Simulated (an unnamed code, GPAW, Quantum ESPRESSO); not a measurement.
# Angle-resolved view of bilayer T-SnO2, part 5 of 6

How far below the vacuum do the levels of bilayer T-SnO2 lie, and where along the normal do they sit? Spin–orbit coupling is left out of the bands unless a step names it.

unnamed code, Quantum ESPRESSO 7.5 and GPAW 26.7.0; DFT, LDA, plane-wave PAW, default files, scalar-relativistic (the session's first sound run).

So far. Step 3 (Relaxation): Moves this large partly reflect the lattice, which isn't this functional's own: the parent crystal stands at -9.1 GPa. Step 4 (Bands by layer): The largest force component on a free atom is 0.107 eV/Å. The relaxation held a dispersion term that this run leaves out, so the two needn't agree; the term doesn't enter the levels.

### Step 8. Quantum ESPRESSO: bands

Level of this step: DFT, LDA, plane waves, ultrasoft GBRV pseudopotentials, scalar-relativistic (Quantum ESPRESSO).

The bands are solved at chosen points on the fixed potential, and their plane-wave coefficients give each state's share by layer.

Input file bands.in:

```
&control
  calculation = 'bands'
  prefix = 'pes'
  outdir = './tmp'
  pseudo_dir = './pp'
  verbosity = 'high'
/
&system
  ibrav = 0
  nat = 6
  ntyp = 2
  ecutwfc = 40.0
  ecutrho = 200.0
  occupations = 'smearing'
  nbnd = 34
  smearing = 'fd'
  degauss = 0.00147
/
&electrons
  conv_thr = 3.6e-08
  mixing_beta = 0.3
  electron_maxstep = 120
  mixing_mode = 'local-TF'
  diago_full_acc = .true.
/
ATOMIC_SPECIES
O 15.9990 o_lda_v1.2.uspp.F.UPF
Sn 118.7100 sn_lda_v1.4.uspp.F.UPF
CELL_PARAMETERS angstrom
 3.234186150 0.000000000 0.000000000
 -1.617093075 2.800887367 0.000000000
 0.000000000 0.000000000 21.831339259
ATOMIC_POSITIONS crystal
O 0.666666667 0.333333333 0.631332155
Sn 0.000000000 1.000000000 0.587400981
O 0.333333333 0.666666667 0.544709924
O 0.000000000 -0.000000000 0.455290076
Sn 0.333333333 0.666666667 0.412599019
O 0.666666667 0.333333333 0.368667845
K_POINTS crystal
48
 0.33333333 0.33333333 0.00000000 1
 0.31666667 0.31666667 0.00000000 1
 0.30000000 0.30000000 0.00000000 1
 0.28333333 0.28333333 0.00000000 1
 0.26666667 0.26666667 0.00000000 1
 0.25000000 0.25000000 0.00000000 1
 ! [... 40 more points ...]
 0.36666667 0.26666667 0.00000000 1
 0.35000000 0.30000000 0.00000000 1
```

Run with:

```console
> OMP_NUM_THREADS=1 mpirun -n 4 pw.x -nk 4 -in bands.in > bands.out
```

Log:

```text
[banner, memory and clock lines left out]
Program PWSCF v.7.5 starts

          URL

     Atomic positions and unit cell read from directory:
     ./tmp/pes.save/

     Message from routine setup:
     using ibrav=0 with symmetry is DISCOURAGED, use correct ibrav instead

     G-vector sticks info

     bravais-lattice index     =            0
     lattice parameter (alat)  =       6.1117  a.u.
     unit-cell volume          =    1334.5586 (a.u.)^3
     number of atoms/cell      =            6
     number of atomic types    =            2
     number of electrons       =        52.00
     number of Kohn-Sham states=           34
     kinetic-energy cutoff     =      40.0000  Ry
     charge density cutoff     =     200.0000  Ry
     Exchange-correlation=  SLA  PZ   NOGX NOGC
                           (   1   1   0   0   0   0   0)

     celldm(1)=   6.111726  celldm(2)=   0.000000  celldm(3)=   0.000000
     celldm(4)=   0.000000  celldm(5)=   0.000000  celldm(6)=   0.000000

     crystal axes: (cart. coord. in units of alat)
               a(1) = (   1.000000   0.000000   0.000000 )
               a(2) = (  -0.500000   0.866025   0.000000 )
               a(3) = (   0.000000   0.000000   6.750180 )

     reciprocal axes: (cart. coord. in units 2 pi/alat)
               b(1) = (  1.000000  0.577350 -0.000000 )
               b(2) = (  0.000000  1.154701  0.000000 )
               b(3) = (  0.000000 -0.000000  0.148144 )

     PseudoPot. # 1 for O  read from file:
     ./pp/o_lda_v1.2.uspp.F.UPF
     Pseudo is Ultrasoft + core correction, Zval =  6.0
     Generated by new atomic code, or converted to UPF format
     Using radial grid of  737 points,  5 beta functions with:
                l(1) =   0
                l(2) =   0
                l(3) =   1
                l(4) =   1
                l(5) =   2
     Q(r) pseudized with  8 coefficients,  rinner =    0.900   0.900   0.900
                                                       0.900   0.900

     PseudoPot. # 2 for Sn read from file:
     ./pp/sn_lda_v1.4.uspp.F.UPF
     Pseudo is Ultrasoft + core correction, Zval = 14.0
     Generated by new atomic code, or converted to UPF format
     Using radial grid of  891 points,  6 beta functions with:
                l(1) =   0
                l(2) =   0
                l(3) =   1
                l(4) =   1
                l(5) =   2
                l(6) =   2
     Q(r) pseudized with  8 coefficients,  rinner =    1.350   1.350   1.350
                                                       1.350   1.350

     atomic species   valence    mass     pseudopotential
     O                 6.00    15.99900     O ( 1.00)
     Sn               14.00   118.71000     Sn( 1.00)

     12 Sym. Ops., with inversion, found ( 6 have fractional translation)

                                    s                        frac. trans.

      isym =  1     identity

 cryst.   s( 1) = (     1          0          0      )
                  (     0          1          0      )
                  (     0          0          1      )

 cart.    s( 1) = (  1.0000000  0.0000000  0.0000000 )
                  (  0.0000000  1.0000000  0.0000000 )
                  (  0.0000000  0.0000000  1.0000000 )

      isym =  2     180 deg rotation - cart. axis [1,0,0]

 cryst.   s( 2) = (     1          0          0      )    f =( -0.3333333 )
                  (    -1         -1          0      )       (  0.3333333 )
                  (     0          0         -1      )       (  0.0000000 )

 cart.    s( 2) = (  1.0000000  0.0000000  0.0000000 )    f =( -0.5000000 )
                  (  0.0000000 -1.0000000  0.0000000 )       (  0.2886751 )
                  (  0.0000000  0.0000000 -1.0000000 )       (  0.0000000 )

      isym =  3     120 deg rotation - cryst. axis [0,0,1]

 cryst.   s( 3) = (     0          1          0      )
                  (    -1         -1          0      )
                  (     0          0          1      )

 cart.    s( 3) = ( -0.5000000 -0.8660254  0.0000000 )
                  (  0.8660254 -0.5000000  0.0000000 )
                  (  0.0000000  0.0000000  1.0000000 )

      isym =  4     120 deg rotation - cryst. axis [0,0,-1]

 cryst.   s( 4) = (    -1         -1          0      )
                  (     1          0          0      )
                  (     0          0          1      )

 cart.    s( 4) = ( -0.5000000  0.8660254  0.0000000 )
                  ( -0.8660254 -0.5000000  0.0000000 )
                  (  0.0000000  0.0000000  1.0000000 )

      isym =  5     180 deg rotation - cryst. axis [0,1,0]

 cryst.   s( 5) = (    -1         -1          0      )    f =( -0.3333333 )
                  (     0          1          0      )       (  0.3333333 )
                  (     0          0         -1      )       (  0.0000000 )

 cart.    s( 5) = ( -0.5000000 -0.8660254  0.0000000 )    f =( -0.5000000 )
                  ( -0.8660254  0.5000000  0.0000000 )       (  0.2886751 )
                  (  0.0000000  0.0000000 -1.0000000 )       (  0.0000000 )

      isym =  6     180 deg rotation - cryst. axis [1,1,0]

 cryst.   s( 6) = (     0          1          0      )    f =( -0.3333333 )
                  (     1          0          0      )       (  0.3333333 )
                  (     0          0         -1      )       (  0.0000000 )

 cart.    s( 6) = ( -0.5000000  0.8660254  0.0000000 )    f =( -0.5000000 )
                  (  0.8660254  0.5000000  0.0000000 )       (  0.2886751 )
                  (  0.0000000  0.0000000 -1.0000000 )       (  0.0000000 )

      isym =  7     inversion

 cryst.   s( 7) = (    -1          0          0      )    f =( -0.3333333 )
                  (     0         -1          0      )       (  0.3333333 )
                  (     0          0         -1      )       (  0.0000000 )

 cart.    s( 7) = ( -1.0000000  0.0000000  0.0000000 )    f =( -0.5000000 )
                  (  0.0000000 -1.0000000  0.0000000 )       (  0.2886751 )
                  (  0.0000000  0.0000000 -1.0000000 )       (  0.0000000 )

      isym =  8     inv. 180 deg rotation - cart. axis [1,0,0]

 cryst.   s( 8) = (    -1          0          0      )
                  (     1          1          0      )
                  (     0          0          1      )

 cart.    s( 8) = ( -1.0000000  0.0000000  0.0000000 )
                  (  0.0000000  1.0000000  0.0000000 )
                  (  0.0000000  0.0000000  1.0000000 )

      isym =  9     inv. 120 deg rotation - cryst. axis [0,0,1]

 cryst.   s( 9) = (     0         -1          0      )    f =( -0.3333333 )
                  (     1          1          0      )       (  0.3333333 )
                  (     0          0         -1      )       (  0.0000000 )

[...]
k(    3) = (   0.3000000   0.5196152   0.0000000), wk =   0.0416667
        k(    4) = (   0.2833333   0.4907477   0.0000000), wk =   0.0416667
        k(    5) = (   0.2666667   0.4618802   0.0000000), wk =   0.0416667
        k(    6) = (   0.2500000   0.4330127   0.0000000), wk =   0.0416667
        k(    7) = (   0.2333333   0.4041452   0.0000000), wk =   0.0416667
        k(    8) = (   0.2166667   0.3752777   0.0000000), wk =   0.0416667
        k(    9) = (   0.2000000   0.3464102   0.0000000), wk =   0.0416667
        k(   10) = (   0.1833333   0.3175426   0.0000000), wk =   0.0416667
        k(   11) = (   0.1666667   0.2886751   0.0000000), wk =   0.0416667
        k(   12) = (   0.1500000   0.2598076   0.0000000), wk =   0.0416667
        k(   13) = (   0.1333333   0.2309401   0.0000000), wk =   0.0416667
        k(   14) = (   0.1166667   0.2020726   0.0000000), wk =   0.0416667
        k(   15) = (   0.1000000   0.1732051   0.0000000), wk =   0.0416667
        k(   16) = (   0.0833333   0.1443376   0.0000000), wk =   0.0416667
[...]
cryst. coord.
[...]
k(   41) = (   0.4666667   0.0666667   0.0000000), wk =   0.0416667
        k(   42) = (   0.4500000   0.1000000   0.0000000), wk =   0.0416667
        k(   43) = (   0.4333333   0.1333333   0.0000000), wk =   0.0416667
        k(   44) = (   0.4166667   0.1666667   0.0000000), wk =   0.0416667
        k(   45) = (   0.4000000   0.2000000   0.0000000), wk =   0.0416667
        k(   46) = (   0.3833333   0.2333333   0.0000000), wk =   0.0416667
        k(   47) = (   0.3666667   0.2666667   0.0000000), wk =   0.0416667
        k(   48) = (   0.3500000   0.3000000   0.0000000), wk =   0.0416667

     Dense  grid:    63815 G-vectors     FFT dimensions: (  27,  27, 192)

     Smooth grid:    45767 G-vectors     FFT dimensions: (  27,  27, 180)

     Check: negative core charge=   -0.000001

     The potential is recalculated from file :
     ./tmp/pes.save/charge-density

     negative rho (up, down):  2.740E-04 0.000E+00
     Starting wfcs are   34 randomized atomic wfcs

     Band Structure Calculation
     Davidson diagonalization with overlap

     Computing kpt #:     1  of    12 on this pool

     Computing kpt #:     2  of    12 on this pool

     Computing kpt #:     3  of    12 on this pool

     Computing kpt #:     4  of    12 on this pool

     Computing kpt #:     5  of    12 on this pool

     Computing kpt #:     6  of    12 on this pool

     Computing kpt #:     7  of    12 on this pool

     Computing kpt #:     8  of    12 on this pool

     Computing kpt #:     9  of    12 on this pool

     Computing kpt #:    10  of    12 on this pool

     Computing kpt #:    11  of    12 on this pool

     Computing kpt #:    12  of    12 on this pool

     ethr =  6.92E-11,  avg # of iterations = 59.1

     End of band structure calculation

          k = 0.3333 0.5774 0.0000 (  5760 PWs)   bands (ev):

   -22.3580 -22.3580 -22.2957 -22.2918 -21.6658 -21.6643 -21.6643 -21.6591
   -21.6391 -21.6391 -17.7261 -17.7261 -17.5216 -17.5140  -9.1510  -9.1510
    -6.4807  -6.1114  -6.1114  -5.7544  -4.9292  -4.9292  -2.5500  -2.4524
    -2.4524  -2.1863   4.0285   4.0285   7.3088   7.3088   8.0640   8.5984
     8.5984   8.6038

          k = 0.3167 0.5485 0.0000 (  5740 PWs)   bands (ev):

   -22.3889 -22.3862 -22.2615 -22.2588 -21.6782 -21.6749 -21.6608 -21.6575
   -21.6311 -21.6289 -17.8431 -17.7891 -17.4484 -17.4358  -9.1766  -9.0992
    -6.5059  -6.1999  -5.9844  -5.7786  -4.9942  -4.7926  -2.6078  -2.4622
    -2.3952  -2.1911   4.0027   4.0197   7.2241   7.3114   7.9604   8.4217
     8.6889   8.7994

          k = 0.3000 0.5196 0.0000 (  5730 PWs)   bands (ev):

   -22.4286 -22.4238 -22.2105 -22.2086 -21.6897 -21.6863 -21.6673 -21.6641
   -21.6138 -21.6098 -18.0248 -17.9296 -17.3421 -17.3089  -9.1715  -9.0206
    -6.5901  -6.1888  -5.8965  -5.8122  -4.9492  -4.6367  -2.7157  -2.4348
    -2.3489  -2.2019   3.9508   3.9741   7.1019   7.2112   7.7526   8.2596
     8.7991   9.0249

          k = 0.2833 0.4907 0.0000 (  5730 PWs)   bands (ev):

   -22.4595 -22.4527 -22.1609 -22.1599 -21.6994 -21.6959 -21.6762 -21.6724
   -21.5964 -21.5913 -18.2240 -18.0910 -17.2508 -17.1915  -9.1322  -8.9125
    -6.6855  -6.1168  -5.9686  -5.6993  -4.8289  -4.4726  -2.8308  -2.4110
    -2.3249  -2.2074   3.8771   3.8985   6.9459   7.0392   7.5177   8.1115
     8.8477   9.2413

          k = 0.2667 0.4619 0.0000 (  5728 PWs)   bands (ev):

[...]
8.8627   9.4076

          k = 0.2500 0.4330 0.0000 (  5722 PWs)   bands (ev):

[...]
8.8781   9.2523

          k = 0.2333 0.4041 0.0000 (  5718 PWs)   bands (ev):

[...]
8.8245   8.9286

          k = 0.2167 0.3753 0.0000 (  5712 PWs)   bands (ev):

[...]
8.5107   8.5968

          k = 0.2000 0.3464 0.0000 (  5716 PWs)   bands (ev):

[...]
8.1465   8.2848

          k = 0.1833 0.3175 0.0000 (  5702 PWs)   bands (ev):

[...]
7.8014   8.0159

          k = 0.1667 0.2887 0.0000 (  5678 PWs)   bands (ev):

[...]
7.4867   7.8166

          k = 0.1500 0.2598 0.0000 (  5680 PWs)   bands (ev):

[...]
7.2105   7.7065

          k = 0.1333 0.2309 0.0000 (  5668 PWs)   bands (ev):

[...]
6.9882   7.6792

          k = 0.1167 0.2021 0.0000 (  5678 PWs)   bands (ev):

[...]
6.8544   7.6815

          k = 0.1000 0.1732 0.0000 (  5668 PWs)   bands (ev):

[...]
k = 0.0833 0.1443 0.0000 (  5676 PWs)   bands (ev):

[...]
k = 0.4667 0.3464 0.0000 (  5710 PWs)   bands (ev):

[...]
9.0616   9.8195

          k = 0.4500 0.3753 0.0000 (  5708 PWs)   bands (ev):

[...]
9.0517   9.7898

          k = 0.4333 0.4041 0.0000 (  5712 PWs)   bands (ev):

[...]
9.0409   9.7214

          k = 0.4167 0.4330 0.0000 (  5720 PWs)   bands (ev):

[...]
9.0288   9.5952

          k = 0.4000 0.4619 0.0000 (  5712 PWs)   bands (ev):

[...]
9.0056   9.4183

          k = 0.3833 0.4907 0.0000 (  5722 PWs)   bands (ev):

[...]
8.9443   9.2147

          k = 0.3667 0.5196 0.0000 (  5730 PWs)   bands (ev):

   -22.4460 -22.4457 -22.1902 -22.1892 -21.7024 -21.7017 -21.6351 -21.6326
   -21.6286 -21.6283 -17.9952 -17.9442 -17.3491 -17.3006  -9.1906  -9.0286
    -6.4914  -6.3689  -5.8504  -5.7881  -5.0487  -4.5345  -2.6269  -2.5820
    -2.2850  -2.2089   3.9151   3.9909   6.9445   7.2785   7.8023   8.3904
     8.8232   9.0035

          k = 0.3500 0.5485 0.0000 (  5746 PWs)   bands (ev):

   -22.3921 -22.3920 -22.2566 -22.2545 -21.6825 -21.6807 -21.6506 -21.6473
   -21.6352 -21.6348 -17.8323 -17.7980 -17.4489 -17.4352  -9.1798  -9.0994
    -6.4879  -6.2404  -5.9700  -5.7686  -5.0265  -4.7631  -2.5791  -2.5155
    -2.3701  -2.1918   3.9947   4.0251   7.1817   7.3431   7.9604   8.4641
     8.6729   8.7965

     XML data file, pseudopotentials, collected wavefunctions

```

A(k,E), total over k along the path and E. Zero: valence-band maximum.

Values in eV⁻¹, 12 rows by 16 columns, each cell a mean:
```
0.0 0.0 0.0 0.6 1.4 0.4 0.1 0.1 0.9 1.6 0.3 0.1 0.1 0.0 0.0 0.0
0.0 0.0 0.0 0.0 0.5 1.1 0.9 1.0 1.0 0.1 0.0 0.0 0.0 0.0 0.0 0.0
0.0 0.0 0.0 0.0 0.0 0.5 1.0 0.8 0.1 0.0 0.0 0.0 0.0 0.0 0.0 0.0
0.0 0.0 0.0 0.0 0.0 0.0 0.1 0.1 0.0 0.0 0.0 0.0 0.0 0.0 0.0 0.0
0.8 0.9 1.1 1.2 0.9 0.5 0.1 0.3 0.7 0.7 0.7 0.8 1.0 1.2 1.2 0.9
3.3 3.0 2.3 2.2 2.4 3.2 3.7 3.5 3.3 3.8 4.1 3.7 4.0 3.4 2.8 3.1
0.1 0.4 2.2 2.7 3.0 4.1 6.4 5.5 2.9 1.3 0.9 1.1 1.3 1.3 0.8 0.1
2.0 1.8 1.1 1.3 2.6 2.1 0.3 1.0 2.8 2.6 1.3 0.3 0.1 0.5 1.3 2.0
2.2 2.7 2.1 2.1 1.2 1.4 1.7 1.7 0.9 1.6 2.3 2.0 2.2 1.9 2.1 2.1
1.7 1.5 1.2 1.0 1.7 0.8 0.1 0.3 1.7 1.0 1.0 1.6 1.9 2.1 1.8 1.7
0.1 0.1 0.5 1.5 0.3 0.0 0.0 0.0 0.1 1.1 1.1 0.2 0.2 0.1 0.1 0.1
0.5 1.4 1.5 0.3 0.0 0.0 0.0 0.0 0.0 0.0 1.0 1.7 1.1 1.1 1.0 0.5
```
Columns: k along the path (Å⁻¹) from 0 to 3.06; rows upwards: E (eV) from -6.89 to 4.67.

Peaks of A(k,E) at the labelled points: for each region the eleven nearest the zero at most, each over 6 % of that point's highest, and the highest may be left out; weight and spread sum the levels within three half widths or 0.3 eV, so near peaks share levels. Peaks of the spectral function, the first 40 of 75 rows:

| point | weight on | E (eV) | A (1/eV) | weight near the peak | rms spread of levels (eV) |
| --- | --- | --- | --- | --- | --- |
| K | total | -4.37 | 6.478 | 1 | 0 |
| K | total | -4.01 | 13 | 2 | 0 |
| K | total | -3.65 | 6.681 | 1 | 0 |
| K | total | -2.83 | 12.75 | 2 | 0 |
| K | total | -0.35 | 14.28 | 4 | 0.135 |
| K | total | -0.09 | 6.867 | 3 | 0.125 |
| K | top | -4.37 | 1.432 | 0.214 | 0 |
| K | top | -4.01 | 4.89 | 0.757 | 0 |
| K | top | -3.65 | 1.883 | 0.278 | 0 |
| K | top | -2.83 | 4.134 | 0.648 | 0 |
| K | top | -0.43 | 3.292 | 0.946 | 0.048 |
| K | top | -0.35 | 4.082 | 1.309 | 0.144 |
| K | top | -0.09 | 2.458 | 0.909 | 0.13 |
| K | middle | -4.37 | 4.053 | 0.641 | 0 |
| K | middle | -4.01 | 3.561 | 0.536 | 0 |
| K | middle | -3.65 | 3.401 | 0.519 | 0 |
| K | middle | -2.83 | 4.844 | 0.759 | 0 |
| K | middle | -0.35 | 7.189 | 1.576 | 0.114 |
| K | middle | -0.09 | 2.106 | 1.367 | 0.109 |
| Γ | total | -3.85 | 6.457 | 1 | 0 |
| Γ | total | -3.47 | 6.441 | 1 | 0 |
| Γ | total | -1.81 | 13.45 | 3 | 0.102 |
| Γ | total | -1.59 | 8.919 | 5 | 0.156 |
| Γ | total | -1.47 | 14.02 | 3 | 0.062 |
| Γ | total | -1.13 | 16.47 | 4 | 0.042 |
| Γ | total | -1.05 | 16.53 | 4 | 0.042 |
| Γ | total | -0.37 | 6.345 | 1 | 0 |
| Γ | total | 2.05 | 6.173 | 1 | 0 |
| Γ | total | 3.37 | 6.373 | 1 | 0 |
| Γ | top | -3.85 | 1.914 | 0.296 | 0 |
| Γ | top | -3.47 | 2.091 | 0.325 | 0 |
| Γ | top | -1.81 | 2.35 | 0.684 | 0.108 |
| Γ | top | -1.59 | 2.932 | 1.267 | 0.142 |
| Γ | top | -1.47 | 4.151 | 0.935 | 0.064 |
| Γ | top | -1.13 | 6.712 | 1.498 | 0.042 |
| Γ | top | -1.05 | 5.607 | 1.498 | 0.042 |
| Γ | top | -0.37 | 2.394 | 0.378 | 0 |
| Γ | top | 2.05 | 2.254 | 0.365 | 0 |
| Γ | top | 3.37 | 2.359 | 0.37 | 0 |
| Γ | middle | -3.85 | 2.996 | 0.465 | 0 |

Levels are drawn here with a half width of 0.05 eV, so heights of A(k,E) don't compare between steps with other widths.

[end of part 5 of 6]

[Logs are printed without paths, hosts, clocks, repeated set-up lines and the standing remarks that a program may print on its own settings, such as how far it seeks lower states.]

[Hosts, paths, dates, database ids (printed as entryN), source tags and the programs' standing remarks are cut or masked in the printed files.]

[Maps of the electrostatic potential energy from the unnamed code leave out the sawtooth potential of an applied field or a dipole correction, so their vacuum need not be flat; work functions include it.]
